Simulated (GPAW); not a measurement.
MoS2 (P6_3/mmc), treated twice.

The database entry behind the starting cell differs from later determinations by our own check (about 0.3 % long), so it need not match the best structure at ambient conditions.

```xyz
6
Lattice="3.1690 0.0000 0.0000 -1.5845 2.7444 0.0000 0.0000 0.0000 12.3240" Properties=species:S:1:pos:R:3 pbc="T T T"
Mo    0.0000    1.8296    3.0810
Mo    1.5845    0.9148    9.2430
S     0.0000    1.8296    7.6779
S     1.5845    0.9148    1.5159
S     0.0000    1.8296   10.8081
S     1.5845    0.9148    4.6461
```

The cell and positions come from the Crystallography Open Database and are kept as given unless a step says otherwise.

The first (GPAW, G0W0 on LDA, PAW, 6×6×2 mesh, 243 bands, screening to 100 eV, Godby-Needs plasmon pole) moved the gap on the mesh from 0.81 eV to 1.20 eV.

Q: What gap does the second give (GPAW, G0W0 with rALDA vertex on LDA, PAW, 6×6×2 mesh, 113 bands, screening to 60 eV, Godby-Needs plasmon pole)?

1.18 eV, that is −0.01 eV from the first. 

These stock PAW sets were not made for GW.

In the G0W0 with rALDA vertex run levels were corrected at 3 k points alone, so a gap called «on the mesh» is the least over those, and an edge elsewhere would be missed.

Measured cost of this study's runs, whether or not they are used above (GPAW, LDA, MoS2, 6 atoms, k-mesh 6×6×2, cutoff 450 eV), all on 8 MPI ranks of Intel Xeon 6975P-C (Granite Rapids), shared host:

| run | bands | screening cutoff | frequencies | wall time |
| --- | --- | --- | --- | --- |
| states at fixed density | 253 | – | – | 23 s |
| GW | 243 | 100 eV | plasmon pole | 13 min |
| GW | 113 | 60 eV | plasmon pole | 2.2 min |

Each time is that of one step. Some steps read the files of earlier runs, which need not all be listed here.

[Paths, hosts, dates, memory and timing lines, banners, echoed tables and standing remarks are left out of the program output.]

[Logs are printed without paths, hosts, clocks, repeated set-up lines and the standing remarks that a program may print on its own settings, such as how far it seeks lower states.]

[Runs of the session that timed out or met a known fault of the program may be left out.]

[Hosts, paths, dates, database ids (printed as entryN), source tags and the programs' standing remarks are cut or masked in the printed files.]
